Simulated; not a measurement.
## The substitutional impurity Se_N in AlN (P6_3mc) at charge 0

One charge state (0) of a substitutional impurity in AlN (P6_3mc), run in a cell of 72 host atoms with 1 N taken out and 1 Se put in.

Main program and level: unnamed code; plane-wave PAW DFT, r2SCAN; relaxation and single points of a defect supercell.

**1. Set-up**

The cell holds 72 atoms: 36 Al, 35 N and 1 Se. Its edges and angles: a = 9.320 Å, b = 9.320 Å, c = 9.956 Å, α = 90.0°, β = 90.0°, γ = 120.0°. It derives from AlN (space group P6_3mc). Nearest the centre at fractional (0.556, 0.444, 0.440): Se35 at 0.00 Å, Al26 at 1.89 Å, Al58 at 1.89 Å, Al34 at 1.89 Å, Al33 at 1.90 Å, N28 at 3.07 Å, N32 at 3.07 Å, N60 at 3.07 Å.

Structure file:

```xyz
72
Lattice="9.3196 0.0000 0.0000 -4.6598 8.0710 0.0000 0.0000 0.0000 9.9565" Properties=species:S:1:pos:R:3 pbc="T T T"
Al    1.5533    0.8968    2.4852
Al    0.0000    1.7936    4.9743
N     1.5533    0.8968    4.3848
N     0.0000    1.7936    1.8957
Al    1.5533    0.8968    7.4634
Al    0.0000    1.7936    9.9525
N     1.5533    0.8968    9.3631
N     0.0000    1.7936    6.8739
Al    0.0000    3.5871    2.4852
Al   -1.5533    4.4839    4.9743
N     0.0000    3.5871    4.3848
N    -1.5533    4.4839    1.8957
Al    0.0000    3.5871    7.4634
Al   -1.5533    4.4839    9.9525
N     0.0000    3.5871    9.3631
N    -1.5533    4.4839    6.8739
Al   -1.5533    6.2774    2.4852
Al   -3.1065    7.1742    4.9743
N    -1.5533    6.2774    4.3848
N    -3.1065    7.1742    1.8957
Al   -1.5533    6.2774    7.4634
Al   -3.1065    7.1742    9.9525
N    -1.5533    6.2774    9.3631
N    -3.1065    7.1742    6.8739
Al    4.6598    0.8968    2.4852
Al    3.1065    1.7936    4.9743
N     4.6598    0.8968    4.3848
N     3.1065    1.7936    1.8957
Al    4.6598    0.8968    7.4634
Al    3.1065    1.7936    9.9525
N     4.6598    0.8968    9.3631
N     3.1065    1.7936    6.8739
Al    3.1065    3.5871    2.4852
Al    1.5533    4.4839    4.9743
Se    3.1065    3.5871    4.3848
N     1.5533    4.4839    1.8957
Al    3.1065    3.5871    7.4634
Al    1.5533    4.4839    9.9525
N     3.1065    3.5871    9.3631
N     1.5533    4.4839    6.8739
Al    1.5533    6.2774    2.4852
Al    0.0000    7.1742    4.9743
N     1.5533    6.2774    4.3848
N     0.0000    7.1742    1.8957
Al    1.5533    6.2774    7.4634
Al    0.0000    7.1742    9.9525
N     1.5533    6.2774    9.3631
N     0.0000    7.1742    6.8739
Al    7.7663    0.8968    2.4852
Al    6.2130    1.7936    4.9743
N     7.7663    0.8968    4.3848
N     6.2130    1.7936    1.8957
Al    7.7663    0.8968    7.4634
Al    6.2130    1.7936    9.9525
N     7.7663    0.8968    9.3631
N     6.2130    1.7936    6.8739
Al    6.2130    3.5871    2.4852
Al    4.6598    4.4839    4.9743
N     6.2130    3.5871    4.3848
N     4.6598    4.4839    1.8957
Al    6.2130    3.5871    7.4634
Al    4.6598    4.4839    9.9525
N     6.2130    3.5871    9.3631
N     4.6598    4.4839    6.8739
Al    4.6598    6.2774    2.4852
Al    3.1065    7.1742    4.9743
N     4.6598    6.2774    4.3848
N     3.1065    7.1742    1.8957
Al    4.6598    6.2774    7.4634
Al    3.1065    7.1742    9.9525
N     4.6598    6.2774    9.3631
N     3.1065    7.1742    6.8739
```

Screening for the image-charge correction: ε∞ = (4.49, 4.49, 4.72), ε0 = (8.15, 8.15, 9.65), computed on the host (DFPT, PBEsol, on the r2SCAN cell), and a cell off the functional's own equilibrium shifts the ionic part.

The cell's shortest repeat is 9.3 Å.

The total moment is held at 1 μB.

**2. Relaxing the atoms, r2SCAN**

Random displacements of about 0.05 Å break the site symmetry at the start, so that the relaxation can reach a distorted minimum if there is one. Forces are taken at one point at (¼, ¼, ¼). The electron count is odd, so at least one spin is unpaired; this run locks the moment at 1 μB.

The input, q0_M1.relax/input.yaml:

```yaml
crystal:
  lattice:
    - [9.31956554, 9.0e-08, 0.0]
    - [-4.65978284, 8.07098046, 0.0]
    - [0.0, 0.0, 9.95647772]
  atoms:
    - { symbol: Al, position: [0.22222222, 0.11111111, 0.24960167] }
    - { symbol: Al, position: [0.11111111, 0.22222222, 0.49960167] }
    - { symbol: "N", position: [0.22222222, 0.11111111, 0.44039833] }
    - { symbol: "N", position: [0.11111111, 0.22222222, 0.19039833] }
    - { symbol: Al, position: [0.22222222, 0.11111111, 0.74960167] }
    - { symbol: Al, position: [0.11111111, 0.22222222, 0.99960167] }
    - { symbol: "N", position: [0.22222222, 0.11111111, 0.94039833] }
    - { symbol: "N", position: [0.11111111, 0.22222222, 0.69039833] }
    - { symbol: Al, position: [0.22222222, 0.44444444, 0.24960167] }
    - { symbol: Al, position: [0.11111111, 0.55555556, 0.49960167] }
    - { symbol: "N", position: [0.22222222, 0.44444444, 0.44039833] }
    - { symbol: "N", position: [0.11111111, 0.55555556, 0.19039833] }
    - { symbol: Al, position: [0.22222222, 0.44444444, 0.74960167] }
    - { symbol: Al, position: [0.11111111, 0.55555556, 0.99960167] }
    - { symbol: "N", position: [0.22222222, 0.44444444, 0.94039833] }
    - { symbol: "N", position: [0.11111111, 0.55555556, 0.69039833] }
    - { symbol: Al, position: [0.22222222, 0.77777778, 0.24960167] }
    - { symbol: Al, position: [0.11111111, 0.88888889, 0.49960167] }
    - { symbol: "N", position: [0.22222222, 0.77777778, 0.44039833] }
    - { symbol: "N", position: [0.11111111, 0.88888889, 0.19039833] }
    - { symbol: Al, position: [0.22222222, 0.77777778, 0.74960167] }
    - { symbol: Al, position: [0.11111111, 0.88888889, 0.99960167] }
    - { symbol: "N", position: [0.22222222, 0.77777778, 0.94039833] }
    - { symbol: "N", position: [0.11111111, 0.88888889, 0.69039833] }
    - { symbol: Al, position: [0.55555556, 0.11111111, 0.24960167] }
    - { symbol: Al, position: [0.44444444, 0.22222222, 0.49960167] }
    - { symbol: "N", position: [0.55555556, 0.11111111, 0.44039833] }
    - { symbol: "N", position: [0.44444444, 0.22222222, 0.19039833] }
    - { symbol: Al, position: [0.55555556, 0.11111111, 0.74960167] }
    - { symbol: Al, position: [0.44444444, 0.22222222, 0.99960167] }
    - { symbol: "N", position: [0.55555556, 0.11111111, 0.94039833] }
    - { symbol: "N", position: [0.44444444, 0.22222222, 0.69039833] }
    - { symbol: Al, position: [0.55555556, 0.44444444, 0.24960167] }
    - { symbol: Al, position: [0.44444444, 0.55555556, 0.49960167] }
    - { symbol: Se, position: [0.55555556, 0.44444444, 0.44039833] }
    - { symbol: "N", position: [0.44444444, 0.55555556, 0.19039833] }
    - { symbol: Al, position: [0.55555556, 0.44444444, 0.74960167] }
    - { symbol: Al, position: [0.44444444, 0.55555556, 0.99960167] }
    - { symbol: "N", position: [0.55555556, 0.44444444, 0.94039833] }
    - { symbol: "N", position: [0.44444444, 0.55555556, 0.69039833] }
    - { symbol: Al, position: [0.55555556, 0.77777778, 0.24960167] }
    - { symbol: Al, position: [0.44444444, 0.88888889, 0.49960167] }
    - { symbol: "N", position: [0.55555556, 0.77777778, 0.44039833] }
    - { symbol: "N", position: [0.44444444, 0.88888889, 0.19039833] }
    - { symbol: Al, position: [0.55555556, 0.77777778, 0.74960167] }
    - { symbol: Al, position: [0.44444444, 0.88888889, 0.99960167] }
    - { symbol: "N", position: [0.55555556, 0.77777778, 0.94039833] }
    - { symbol: "N", position: [0.44444444, 0.88888889, 0.69039833] }
    - { symbol: Al, position: [0.88888889, 0.11111111, 0.24960167] }
    - { symbol: Al, position: [0.77777778, 0.22222222, 0.49960167] }
    - { symbol: "N", position: [0.88888889, 0.11111111, 0.44039833] }
    - { symbol: "N", position: [0.77777778, 0.22222222, 0.19039833] }
    - { symbol: Al, position: [0.88888889, 0.11111111, 0.74960167] }
    - { symbol: Al, position: [0.77777778, 0.22222222, 0.99960167] }
    - { symbol: "N", position: [0.88888889, 0.11111111, 0.94039833] }
    - { symbol: "N", position: [0.77777778, 0.22222222, 0.69039833] }
    - { symbol: Al, position: [0.88888889, 0.44444444, 0.24960167] }
    - { symbol: Al, position: [0.77777778, 0.55555556, 0.49960167] }
    - { symbol: "N", position: [0.88888889, 0.44444444, 0.44039833] }
    - { symbol: "N", position: [0.77777778, 0.55555556, 0.19039833] }
    - { symbol: Al, position: [0.88888889, 0.44444444, 0.74960167] }
    - { symbol: Al, position: [0.77777778, 0.55555556, 0.99960167] }
    - { symbol: "N", position: [0.88888889, 0.44444444, 0.94039833] }
    - { symbol: "N", position: [0.77777778, 0.55555556, 0.69039833] }
    - { symbol: Al, position: [0.88888889, 0.77777778, 0.24960167] }
    - { symbol: Al, position: [0.77777778, 0.88888889, 0.49960167] }
    - { symbol: "N", position: [0.88888889, 0.77777778, 0.44039833] }
    - { symbol: "N", position: [0.77777778, 0.88888889, 0.19039833] }
    - { symbol: Al, position: [0.88888889, 0.77777778, 0.74960167] }
    - { symbol: Al, position: [0.77777778, 0.88888889, 0.99960167] }
    - { symbol: "N", position: [0.88888889, 0.77777778, 0.94039833] }
    - { symbol: "N", position: [0.77777778, 0.88888889, 0.69039833] }
  host:
    repeats: [3, 3, 2]
    atoms:
      - { symbol: Al, position: [0.66666667, 0.33333333, 0.49920333] }
      - { symbol: Al, position: [0.33333333, 0.66666667, 0.99920333] }
      - { symbol: "N", position: [0.66666667, 0.33333333, 0.88079667] }
      - { symbol: "N", position: [0.33333333, 0.66666667, 0.38079667] }
basis:
  ecutwfc: 500
  xc_grid: 2
hamiltonian:
  xc: r2scan
  pseudopotentials: { kind: paw, paw: { folder: soft_1 } }
kpoints:
  mp_grid: { grid: [1, 1, 1], shift: [0.25, 0.25, 0.25] }
magnetization:
  spin_polarized: true
  initial_magnetization: 1
  spin_locking: { lock_magnetization: hard }
scf:
  occupations: { method: fixed }
  max_iter: 60
output:
  forces: true
  charged_corrections:
    epsilon: [4.49, 4.49, 4.72]
    static_epsilon: [8.15, 8.15, 9.65]
    defect_position: [0.555556, 0.444444, 0.440398]
relax:
  f_tol: 0.02
  max_steps: 80
  random_displacement: { amplitude: 0.05, seed: 4185 }
checkpoint:
  write: "../q0_M1.relax.run"
  compress: false
  write_wavefunctions: true
  write_every: 100000
```

On the command line:

```
$ dft run input.yaml --threads 4 --pin off --max-ram 7536MiB --backend cpu --events-out ev --progress --plain --runs-dir out
```

Numbers of over 12 decimals in the logs are rounded to 6 here.

Output:

```text
[... repeated set-up lines and file paths are left out, and long positions are rounded to six places ...]
Warning: This run holds its total moment fixed (magnetization.spin_locking.lock_magnetization: hard) and mixes its density by anderson or broyden (scf.mixing.algorithm, typed or taken by auto). [...]
Engine: dft, aarch64-unknown-linux-gnu
Pseudopotentials: kind: paw
Pseudopotential: Al, paw, valence charge 3, recommended cutoff 500 eV (meta_gga), soft_1/Al.paw
Pseudopotential: N, paw, valence charge 5, recommended cutoff 500 eV (meta_gga), soft_1/N.paw
Pseudopotential: Se, paw, valence charge 16, recommended cutoff 500 eV (meta_gga), soft_1/Se.paw
Functional definition: r2SCAN
  parameter k0 = 0.174
  parameter k1 = 0.065
  parameter a1 = 4.9479
  exchange = r2scan_x(k0 = k0, k1 = k1, a1 = a1)
  correlation = r2scan_c
Crystal: 72 atoms, lattice volume = 748.907 Å³
Basis set: ecut = 500 eV, 18913 PW (Γ), exchange–correlation on 144×144×150 points (8 copies of the dense FFT grid, shifted against one another)
Bands: 222, of which v1, the nominal top of the filled ones, is band 150 counted from 1 (149 counted from 0)
Symmetry: 1 space group operations
k-points: 1
Non-local potential: Al, projectors of the file, l = 0: 2, l = 1: 2, l = 2: 1
Non-local potential: N, projectors of the file, l = 0: 2, l = 1: 2, l = 2: 1
Non-local potential: Se, projectors of the file, l = 0: 2, l = 1: 2, l = 2: 3, l = 3: 1
PAW form: soft (Blöchl's): semilocal exchange-correlation on the pseudo side does not see the compensation charge
PAW frozen core: Al, regenerated for the run's functional (the file was generated under x = pbe(κ = 0.804, μ = 0.219515), c = pbe(β = 0.066725))
PAW frozen core: N, regenerated for the run's functional (the file was generated under x = pbe(κ = 0.804, μ = 0.219515), c = pbe(β = 0.066725))
PAW frozen core: Se, regenerated for the run's functional (the file was generated under x = pbe(κ = 0.804, μ = 0.219515), c = pbe(β = 0.066725))
PAW one-centre angular grid: Al, 302 points (default); XC on 160 Gauss nodes
PAW one-centre angular grid: N, 302 points (default); XC on 160 Gauss nodes
PAW one-centre angular grid: Se, 590 points (default); XC on 160 Gauss nodes
Initial density: superposition of atomic densities (chi_scale 0.1, normalization cell, long waves kept (reshape's long-wave potential 0.35 eV rms))
Starting moments: Σ|m| = 1 μB on 72 of 72 sites
Initial wavefunctions: pseudopotential atomic-orbital guess
Functional: x = r2scan, c = r2scan; τ floored in thin density (d = 2e-4 eV/Å³)
SCF iter   1: F=—  HF=-38538.099630 eV  |F-HF|=—  |Δ(HF+E_count)|=         —  Δρ=6.65e-2 (↑6.57e-2 ↓6.65e-2)  dr2=1.61e2  dr2_τ=4.72e0  dr2_m=4.58e-2  M=1.000 μB ∫|m|=1.007 μB  β_m=1.20  ethr=3.10e-3  ⟨swp⟩=5.0  Hψ=1514  notcnv=0  defer=136
preconditioner: auto → Resta (q_TF=auto, 2.341 Å⁻¹)  ε∞=3.3  [insulator: Δε(μ)=0.109 eV  Ē_g=15.116 eV  n_scr=162 (ndim 8)  ℏωp=23.0 eV  f_vac=0.000  ε∞_Penn≈3.3]
spin=Collinear: Resta preconditioning applied to the charge; magnetization (m = ρ↑ − ρ↓) channel mixes plain (no charge-response kernel on spin).
SCF iter   2: F=—  HF=-38506.610453 eV  |F-HF|=—  |Δ(HF+E_count)|=    3.15e1  Δρ=3.46e-2 (↑3.46e-2 ↓3.46e-2)  dr2=4.46e1  dr2_τ=3.64e-1  dr2_m=2.33e-3  M=1.000 μB ∫|m|=1.104 μB  β_m=1.20  ethr=3.10e-3  ⟨swp⟩=3.0  Hψ=765  notcnv=0  defer=140  κ⁻¹=1.0e0(r=1)
SCF iter   3: F=—  HF=-38502.138768 eV  |F-HF|=—  |Δ(HF+E_count)|=    4.47e0  Δρ=1.75e-2 (↑1.75e-2 ↓1.75e-2)  dr2=6.09e0  dr2_τ=5.89e-2  dr2_m=1.23e-3  M=1.000 μB ∫|m|=1.177 μB  β_m=1.20  ethr=3.10e-3  ⟨swp⟩=3.0  Hψ=692  notcnv=0  defer=138  κ⁻¹=6.2e-2(r=2)
SCF iter   4: F=—  HF=-38502.662406 eV  |F-HF|=—  |Δ(HF+E_count)|=   5.24e-1  Δρ=1.15e-2 (↑1.14e-2 ↓1.15e-2)  dr2=2.02e0  dr2_τ=2.87e-2  dr2_m=3.98e-4  M=1.000 μB ∫|m|=1.140 μB  β_m=1.20  ethr=2.04e-3  ⟨swp⟩=2.5  Hψ=397  notcnv=0  defer=137  κ⁻¹=7.1e-3(r=3)
SCF iter   5: F=—  HF=-38502.804783 eV  |F-HF|=—  |Δ(HF+E_count)|=   1.42e-1  Δρ=1.44e-3 (↑1.44e-3 ↓1.44e-3)  dr2=5.94e-2  dr2_τ=7.26e-4  dr2_m=2.98e-4  M=1.000 μB ∫|m|=1.110 μB  β_m=1.20  ethr=6.75e-4  ⟨swp⟩=3.0  Hψ=651  notcnv=0  defer=139  κ⁻¹=9.1e-5(r=4)
SCF iter   6: F=—  HF=-38502.805697 eV  |F-HF|=—  |Δ(HF+E_count)|=   9.15e-4  Δρ=7.69e-4 (↑7.69e-4 ↓7.00e-4)  dr2=1.28e-2  dr2_τ=1.52e-4  dr2_m=1.82e-4  M=1.000 μB ∫|m|=1.112 μB  β_m=1.20  ethr=1.99e-5  ⟨swp⟩=2.5  Hψ=652  notcnv=0  defer=140  κ⁻¹=6.9e-5(r=5)
SCF iter   7: F=—  HF=-38502.808508 eV  |F-HF|=—  |Δ(HF+E_count)|=   2.81e-3  Δρ=3.30e-4 (↑3.30e-4 ↓3.03e-4)  dr2=2.50e-3  dr2_τ=2.00e-5  dr2_m=2.24e-5  M=1.000 μB ∫|m|=1.111 μB  β_m=1.20  ethr=4.30e-6  ⟨swp⟩=3.0  Hψ=614  notcnv=0  defer=141  κ⁻¹=6.0e-6(r=6)
SCF iter   8: F=—  HF=-38502.808219 eV  |F-HF|=—  |Δ(HF+E_count)|=   2.89e-4  Δρ=2.03e-4 (↑2.03e-4 ↓1.82e-4)  dr2=1.09e-3  dr2_τ=8.48e-6  dr2_m=9.52e-6  M=1.000 μB ∫|m|=1.108 μB  β_m=1.20  ethr=8.35e-7  ⟨swp⟩=2.0  Hψ=747  notcnv=0  defer=141  κ⁻¹=3.8e-6(r=7)
SCF iter   9: F=—  HF=-38502.808370 eV  |F-HF|=—  |Δ(HF+E_count)|=   1.51e-4  Δρ=8.96e-5 (↑8.96e-5 ↓8.34e-5)  dr2=2.82e-4  dr2_τ=1.19e-6  dr2_m=4.67e-6  M=1.000 μB ∫|m|=1.107 μB  β_m=1.20  ethr=3.64e-7  ⟨swp⟩=2.0  Hψ=619  notcnv=0  defer=141  κ⁻¹=7.4e-7(r=8)
[...]
relax step   9: F+E_penalty+E_count = -38513.25225540 eV  Δ(F+E_penalty+E_count) = +6.932e-2 eV  max|allowed force component| = 1.359e0 eV/Å  Δτ_max = 0.0722 Å  (7 SCF iters, dr2 threshold 1.00e-4 eV, rejected (line search))
relax step  10: F+E_penalty+E_count = -38513.41994717 eV  Δ(F+E_penalty+E_count) = -9.837e-2 eV  max|allowed force component| = 1.981e-1 eV/Å  Δτ_max = 0.0347 Å  (10 SCF iters, accepted)
relax step  11: F+E_penalty+E_count = -38513.42541342 eV  Δ(F+E_penalty+E_count) = -5.466e-3 eV  max|allowed force component| = 1.010e-1 eV/Å  Δτ_max = 0.0114 Å  (7 SCF iters, dr2 threshold 2.67e-6 eV, accepted)
relax step  12: F+E_penalty+E_count = -38513.42679388 eV  Δ(F+E_penalty+E_count) = -1.380e-3 eV  max|allowed force component| = 4.024e-2 eV/Å  Δτ_max = 0.0092 Å  (7 SCF iters, dr2 threshold 6.95e-7 eV, accepted)
[...]
relax step  13: F+E_penalty+E_count = -38513.42711324 eV  Δ(F+E_penalty+E_count) = -3.194e-4 eV  max|allowed force component| = 6.203e-3 eV/Å  Δτ_max = 0.0070 Å  (7 SCF iters, accepted)
NSCF: frozen V_eff on 1 k-points
the band table was solved once a step of the walk had ended and its energy, with any forces and stress, was formed, with the checks that follow a solve (2380 applications of the Hamiltonian). They found nothing against the state; [...]
iter 1 solved again at ethr=2.45e-12 eV; its pass at ethr=3.10e-3 eV (dr2=7.32e-9 eV) is discarded
SCF iter   1: F=—  HF=-38513.427113 eV  |F-HF|=—  |Δ(HF+E_count)|=         —  Δρ=6.14e-7 (↑6.12e-7 ↓6.14e-7)  dr2=7.28e-9  dr2_τ=8.74e-11  dr2_m=6.28e-11  M=1.000 μB ∫|m|=1.099 μB  β_m=1.20  ethr=2.45e-12  ⟨swp⟩=1.0  Hψ=1238  notcnv=0
SCF iter   2: F=-38513.427113 eV  HF=-38513.427113 eV  |F-HF|=2.82e-9  |Δ(HF+E_count)|=   2.87e-9  Δρ=4.54e-7 (↑4.54e-7 ↓4.54e-7)  dr2=3.98e-9  dr2_τ=4.20e-11  dr2_m=2.14e-12  M=1.000 μB ∫|m|=1.099 μB  ethr=2.43e-12  ⟨swp⟩=2.0  Hψ=751  notcnv=0
SCF 14 converged in 2 iterations: F = -38513.427113 eV  dr2 = 3.98e-9
NSCF: frozen V_eff on 1 k-points
the band table was solved once a step of the walk had ended and its energy, with any forces and stress, was formed, with the checks that follow a solve (1570 applications of the Hamiltonian). They found nothing against the state; [...]
SCF converged after 2 iterations
Stability not checked: this state was not tested for a lower state beside it, because the mixer in use, unlike msr1, does not test its closes by its own steps (another_mixer; see scf.mixing.algorithm and scf.lower_state_search)
Magnetization: 1.0000 μB (150.0000 up, 149.0000 down)
Absolute magnetization: 1.1046 μB (∫|ρ↑−ρ↓|, with the PAW one-centre terms)
Spin contamination: 0.0034 ħ² per cell (⟨S²⟩ above its minimum at these occupations)
Per-site moments (μB) at R_I (Å): [(-5.5681949956382814e-5, 0.776011), (0.00149038, 0.763311), (0.00171966, 0.763034), [... 69 left out ...]
Free energy (F): -38513.427113 eV
Harris-Foulkes:  -38513.427113 eV  (|F-HF|=2.82e-9)
Internal energy: -38513.427113 eV  (E = F + TS)
E sigma→0 (E₀):  -38513.427113 eV
Fermi energy:    11.064322 (↑ 11.064322, ↓ 7.224627) eV
--- Per-component energies (eV) ---
  E_band       = 90.891833
  E_kinetic    = 5690.592828
  E_local      = -10387.019337  (includes V_loc(G=0)·N_el)
  E_nonlocal   = 1185.147694
  E_hartree    = 4356.784092
  E_xc         = -3499.796010
  E_vxc        = -4273.052907  (∫ρ·V_xc dr)
  E_paw        = -23792.852221  (= ΣΔE_a)
  E_vpaw       = -1065.058952  (= ΣTr[D̂ρ^β])
  E_aug_tail   = 0.000302  (compensation charges beyond the density's cutoff)
  E_vtau       = 226.714605  (kinetic-family band-sum trace: ∫τ·v_τ [+ j·A + Jᵃ·Aᵃ] dr)
  E_ewald      = -12061.321041
  E_core_change = -4.963420  (= ΣΔE_core)
  E_smearing   = -0.000000  (= −TS)
  E_closure    = 0.000000  (closes the sum)
  Σ components = -38513.427113   (vs F -38513.427113, Δ=0.00e0)
--- Forces (eV/Å), atoms counted from 1 ---
  atom   1  Al    -0.00162507    -0.00140737    -0.00173709
  atom   2  Al    -0.00466700    -0.00036868     0.00073433
  [... 23 atoms left out ...]
  atom  26  Al    -0.00110107     0.00039568    -0.00065773
  [... 1 atom left out ...]
  atom  28  N      0.00012589    -0.00182118     0.00094647
  [... 3 atoms left out ...]
  atom  32  N      0.00113827    -0.00424274    -0.00215856
  atom  33  Al    -0.00013760     0.00009359     0.00495635
  atom  34  Al     0.00166807    -0.00149606    -0.00155582
  atom  35  Se    -0.00241558    -0.00052995     0.00056364
  [... 4 atoms left out ...]
  atom  40  N      0.00077832     0.00036044     0.00152068
  [... 17 atoms left out ...]
  atom  58  Al     0.00423337     0.00328274     0.00392228
  [... 1 atom left out ...]
  atom  60  N     -0.00062699     0.00016794    -0.00066413
  [... 3 atoms left out ...]
  atom  64  N      0.00281353     0.00240858    -0.00543434
  [... 8 atoms left out ...]
  max |Σ_I F_I| component: 2.08e-2 eV/Å
--- Band table (eV) ---
  k-point 0 ↑: bands = ["-39.2680", "-39.2654", "-39.2520", "-39.2481", [... 214 left out ...] "18.0943", "18.1301", "18.2090", "18.3636"]
  k-point 0 ↓: bands = ["-39.2680", "-39.2654", "-39.2521", "-39.2483", [... 214 left out ...] "18.1195", "18.1433", "18.2288", "18.3874"]
--- Relaxed structure (13 steps of the walk, 12 accepted, 0 SCFs on fresh bases) ---
  F+E_penalty+E_count = -38513.42711324 eV   max|allowed force component| = 6.203e-3 eV/Å
  atoms:
    - { symbol: Al, position: [0.222239, 0.110548, 0.248796] }
    - { symbol: Al, position: [0.110685, 0.221892, 0.498981] }
    [... 23 atoms left out ...]
    - { symbol: Al, position: [0.426969, 0.184503, 0.512509] }
    [... 1 atom left out ...]
    - { symbol: N, position: [0.441956, 0.215696, 0.183459] }
    [... 3 atoms left out ...]
    - { symbol: N, position: [0.442701, 0.217517, 0.698005] }
    - { symbol: Al, position: [0.555608, 0.444353, 0.205012] }
    - { symbol: Al, position: [0.414106, 0.585817, 0.518021] }
    - { symbol: Se, position: [0.550372, 0.449570, 0.438017] }
    [... 4 atoms left out ...]
    - { symbol: N, position: [0.443899, 0.555872, 0.702723] }
    [... 17 atoms left out ...]
    - { symbol: Al, position: [0.815421, 0.573006, 0.512466] }
    [... 1 atom left out ...]
    - { symbol: N, position: [0.784216, 0.557969, 0.183477] }
    [... 3 atoms left out ...]
    - { symbol: N, position: [0.782334, 0.557205, 0.697979] }
    [... 8 atoms left out ...]
```

Elapsed: 7.9 min, on 4 threads of Arm Neoverse V1, shared host; peak memory 2.7 GiB.

(Continued in part 2 of 2.)

[Logs are printed without paths, hosts, clocks, repeated set-up lines and the standing remarks that a program may print on its own settings, such as how far it seeks lower states.]

[Hosts, paths, dates, database ids (printed as entryN), source tags and the programs' standing remarks are cut or masked in the printed files.]

[A defect's name tells the site on which it was built; relaxed atoms can leave that site.]

[For some hosts the program warned that the k-mesh of the response run may be too coarse for force constants and the static dielectric constant; such warnings are not shown here.]
